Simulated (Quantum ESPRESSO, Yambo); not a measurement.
GaP (F-43m), treated twice.

Symmetry: F-43m, No. 216, cubic system. The conventional cell has a = 5.450 Å, b = 5.450 Å, c = 5.450 Å, α = 90.00°, β = 90.00°, γ = 90.00°. Ga has 4 P at 2.36 Å nearest. Nearest to P lie 4 Ga at 2.36 Å. Farther neighbours are not listed.

```xyz
2
Lattice="0.0000 2.7252 2.7252 2.7252 0.0000 2.7252 2.7252 2.7252 0.0000" Properties=species:S:1:pos:R:3 pbc="T T T"
Ga    0.0000    0.0000    0.0000
P     1.3626    1.3626    1.3626
```

The cell and positions come from the Crystallography Open Database and are kept as given unless a step says otherwise.

The first (Yambo, G0W0 on PBE, norm-conserving files, 4×4×4 mesh, 141 bands, screening to 210.9 eV, Godby-Needs plasmon pole) moved the gap on the mesh from 1.65 eV to 2.29 eV.

**Question.** What gap does the second give (Yambo, evGW0 on PBE, norm-conserving files, 4×4×4 mesh, 141 bands, screening to 210.9 eV, Godby-Needs plasmon pole, carried to self-consistency)?

2.36 eV, that is +0.07 eV from the first. Updating the levels in G widens the gap a little.

A denser mesh or path gives a starting gap of 1.59 eV: the GW mesh misses a band edge, so its gaps are not the fundamental one.

The 4×4×4 mesh is coarse for this cell, which bears on the long-range parts of exchange and screening.

Wall times in the study that this comes from, which may hold more runs than are used here (PBE, GaP, 2 atoms, cutoff 104 Ry), all on 4 MPI ranks of Arm Neoverse V1, shared host:

| program | run | k-mesh | bands | wall time |
| --- | --- | --- | --- | --- |
| Quantum ESPRESSO's pw.x | SCF | 6×6×6 | – | 7.6 s |
| Quantum ESPRESSO's pw.x | states at fixed density | 4×4×4 | 141 | 12 s |

Each time is that of one step. Some steps read the files of earlier runs, which need not all be listed here.

[Paths, hosts, dates, memory and timing lines, banners, echoed tables and standing remarks are left out of the program output.]

[Logs are printed without paths, hosts, clocks, repeated set-up lines and the standing remarks that a program may print on its own settings, such as how far it seeks lower states.]

[Runs of the session that timed out or met a known fault of the program may be left out.]

[Hosts, paths, dates, database ids (printed as entryN), source tags and the programs' standing remarks are cut or masked in the printed files.]

[This study's Quantum ESPRESSO runs used version 7.5.]
